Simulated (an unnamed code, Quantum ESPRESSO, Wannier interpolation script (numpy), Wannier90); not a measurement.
# NbW: Hall conductivities by two programs, part 2 of 2

Aim: run one cell of NbW through two programs and see how far the Hall conductivities agree.

unnamed code, and Quantum ESPRESSO with Wannier90; PBE, plane waves, spinors with spin–orbit coupling; Wannier interpolation.

So far. Step 4 (Berry-phase sums): On the meshes from coarse to fine the spin Hall component z:xy at 100 K reads -616, -616 and -609 (hbar/e) S/cm. The last step changes it by about 1 %, so at the Fermi energy the sum has settled for this model. Step 5 (SCF on spinors, Quantum ESPRESSO): The run, held to time reversal, converged; its Fermi energy lies at 19.84 eV on this program's zero.

**9. Berry-phase sums**

Level of this step: Wannier interpolation of PBE plane-wave DFT on spinors with spin-orbit coupling, PseudoDojo norm-conserving fully relativistic potentials; rigid bands, intrinsic parts (Wannier interpolation script (numpy)).

The same sums are made on Wannier90's model.

A script takes Wannier90's subspace and gauge as they are, with no iterations of its own, and reads the exact spin matrices. Pairs of states closer than 0.02 eV are damped in the spin and orbital sums (the key broadening serves the optics alone). Meshes are rounded to multiples of the Wannier mesh, and the results are averaged over the point group, which imposes its zeros and equalities. 

Input file berry.in:

```
seed = w
model = wannier90
reduce_mesh = true
fermi_energy = 19.83975
temperature = 100
threads = 4
electrons = 11
meshes = 25 25 15  50 50 30  80 80 48
outer_window = 12.05 60.29
frozen_window = 12.05 22.84
broadening = 0.2
```

Run with:

```sh
$ python berry.py berry.in
```

What it wrote:

```text
Wannier interpolation of Berry-phase quantities

 bands 74, functions 36, k-points 75 (5 5 3), neighbours 8
 states in the outer window: 68 to 72; frozen: 10 to 18
 subspace: Omega_I = 34.0138 A^2 [...]; least singular value of the projections 3.81e-02; [...]; share on the trial orbitals 0.9568
 total spread 40.3507 A^2
   n      centre (A)                     spread (A^2)
   1    0.0000   -0.7488   -0.6010     1.1052
   2   -0.8924    0.0000   -0.0001     1.1858
   3    0.0000    0.7496    0.6010     1.1074
   4    0.0000   -0.7486   -0.6007     1.1035
   5   -0.8922    0.0000   -0.0001     1.1875
   6    0.8926    0.0000    0.0001     1.1845
[...]
sums are averaged over 16 operations of the point group (8 with time reversal)
 Fermi level of the model for 11 electrons at 100 K: 19.8237 eV (-16 meV from the typed one)
 model ready after 9 s

 anomalous Hall conductivity at the Fermi level (S/cm)
   mesh            T = 0: yz          zx          xy    |  T: yz          zx          xy       seconds   points summed
   25   25   15          0.0         0.0         0.0  |         0.0         0.0         0.0       9.5      9375
   50   50   30          0.0         0.0         0.0  |         0.0         0.0         0.0      11.0     13950
   80   80   48          0.0         0.0         0.0  |         0.0         0.0         0.0      37.2     49275
 mesh 25 25 15: spin Hall z:xy x:yz y:zx    -642.9    -603.3    -699.9; orbital    4612.1    4854.6    4643.2; Nernst   0.000   0.000   0.000
 mesh 50 50 30: spin Hall z:xy x:yz y:zx    -610.5    -600.9    -688.4; orbital    4632.3    4859.5    4643.5; Nernst   0.000   0.000   0.000
 mesh 80 80 48: spin Hall z:xy x:yz y:zx    -601.6    -594.2    -676.8; orbital    4624.6    4852.0    4645.1; Nernst   0.000   0.000   0.000
 largest part removed by the averaging on the shifted mesh 25 25 15 (noise of model and mesh): ahc 25, shc 56, ohc 30

 at the Fermi level, T = 100 K: states below 10.999, density of states 1.112 /eV a cell
[...]
plasma energies xx yy zz (eV):    7.555    7.431    7.514
[...]
spin Hall conductivity ((hbar/e) S/cm); rows current, columns field
   x         0.0        0.0        0.0
             0.0        0.0     -594.2
             0.0      548.1        0.0
   y         0.0        0.0      862.8
             0.0        0.0        0.0
          -676.8        0.0        0.0
   z         0.0     -601.6        0.0
           732.3        0.0        0.0
             0.0        0.0        0.0
 orbital (atom-centred) Hall conductivity ((hbar/e) S/cm); rows current, columns field
   x         0.0        0.0        0.0
             0.0        0.0     4852.0
             0.0    -4703.0        0.0
   y         0.0        0.0    -4385.2
             0.0        0.0        0.0
          4645.1        0.0        0.0
   z         0.0     4624.6        0.0
         -4721.1        0.0        0.0
             0.0        0.0        0.0
[...]
done after 67 s
```

Elapsed: 67 s, on 4 threads of Arm Neoverse V2, shared host; peak memory 0.45 GiB; 4.3 min of CPU time.

The model follows the run's bands within 1.5 eV of the Fermi energy to 30 meV r.m.s. and 138 meV at worst, inside the 50 and 400 meV that were set as limits.

On the meshes from coarse to fine the spin Hall component z:xy at 100 K reads -643, -610 and -602 (hbar/e) S/cm. The last step changes it by about 1 %, so at the Fermi energy the sum has settled for this model.

**10. The two chains compared**

Potentials: PAW in the unnamed code, norm-conserving in Quantum ESPRESSO. Cutoffs 420 and 952.4 eV, self-consistent meshes 8×8×5 and 8×8×5, smearing 0.05 and 0.05 eV.

| quantity | unnamed code | Quantum ESPRESSO |
| --- | --- | --- |
| spin Hall conductivity ((hbar/e) S/cm) | -609 | -602 |
| miss along the path near the Fermi energy, r.m.s. (eV) | 0.02857 | 0.0297 |

The runs together, line z:xy. Table of spin Hall conductivity, z:xy by shift of the Fermi energy, zero at the neutral filling; values in (hbar/e) S/cm:

| shift of the Fermi energy (eV) | unnamed code | Quantum ESPRESSO |
| --- | --- | --- |
| -1.50 | -681 | -815 |
| -1.40 | -927 | -1003 |
| -1.30 | -984 | -916 |
| -1.20 | -1159 | -1030 |
| -1.10 | -1085 | -1078 |
| -1.00 | -442 | -453 |
| -0.90 | -147 | -116 |
| -0.80 | -147 | -156 |
| -0.65 | -299 | -362 |
| -0.55 | -492 | -491 |
| -0.45 | -394 | -396 |
| -0.35 | -345 | -329 |
| -0.25 | -383 | -374 |
| -0.15 | -605 | -532 |
| -0.05 | -532 | -497 |
| 0.00 | -609 | -602 |
| 0.05 | -694 | -679 |
| 0.15 | -790 | -762 |
| 0.25 | -776 | -726 |
| 0.35 | -610 | -547 |
| 0.45 | -528 | -502 |
| 0.55 | -485 | -492 |
| 0.65 | -542 | -545 |
| 0.80 | -529 | -529 |
| 0.90 | -478 | -488 |
| 1.00 | -416 | -437 |
| 1.10 | -361 | -383 |
| 1.20 | -268 | -295 |
| 1.30 | -48.5 | -100 |
| 1.40 | 246 | 191 |
| 1.50 | 118 | 168 |

**11. By hand**

The volume an atom is 16.91 Å³, and its cube root, d = 2.57 Å, serves as a length scale. One conductance quantum over that length gives (e²/h)/d = 3.874×10⁻⁵ S / 2.57×10⁻⁸ cm = 1507 S/cm. The computed -602 (ħ/e) × S/cm is -0.40 of that. For a sample with a resistivity of 50 μΩ cm (σ = 2×10⁴ S/cm, a value assumed for the example) the spin Hall angle, θ = (2e/ħ) σ_s/σ, would be 2 × -602/20000 = -6.0 %; authors who leave out the factor 2 quote half of that.

**12. Outcome**

```json
{"spin Hall conductivity, the unnamed code": "-609 (hbar/e) S/cm", "spin Hall conductivity, Quantum ESPRESSO": "-602 (hbar/e) S/cm"}
```

In words: The spin Hall conductivities, -609 and -602, differ by 1.1 % of the larger. Along the transition series the intrinsic spin Hall conductivity tends to be negative up to about seven s and d electrons an atom and positive beyond, following the sign of L·S. This crystal has 5.5, and its sign follows the trend. Over the scan the two curves (z:xy) lie furthest apart at a shift of -1.25 eV (-1091 against -950), which is 12 % of the larger curve's peak. Both models are summed by one script on like meshes, so this tests the states and the Wannier functions, not the sum. The spin operators differ too: projected for the unnamed code, exact for Quantum ESPRESSO. postw90, at 0 K, on coarse meshes and at the typed Fermi energy, gives a spin Hall component z:xy of -583 on 20×20×12; sums at 0 K on such meshes scatter, so these are rough checks. The orbital Hall values in the logs, 4229 and 4625, rest on different operators (the key l_leaves_out is set in one alone) and can't be compared. Only the intrinsic part is computed; wherever there are carriers, scattering adds side-jump and skew parts of either sign. The cell comes from a database of computed structures and need not be a phase that has been made.

[Logs and program files are shortened in this print: banners, set-up blocks, solver, clock and traceback lines can be left out without a mark of their own.]

[Logs are printed without paths, hosts, clocks, repeated set-up lines and the standing remarks that a program may print on its own settings, such as how far it seeks lower states.]

[Hosts, paths, dates, database ids (printed as entryN), source tags and the programs' standing remarks are cut or masked in the printed files.]

[Where a cell is said to come from a database of computed structures, the database is the Materials Project.]

[Lattice constants of own cells that a recipe calls measured were typed without a cited source.]

[This study's Quantum ESPRESSO runs used version 7.5.]
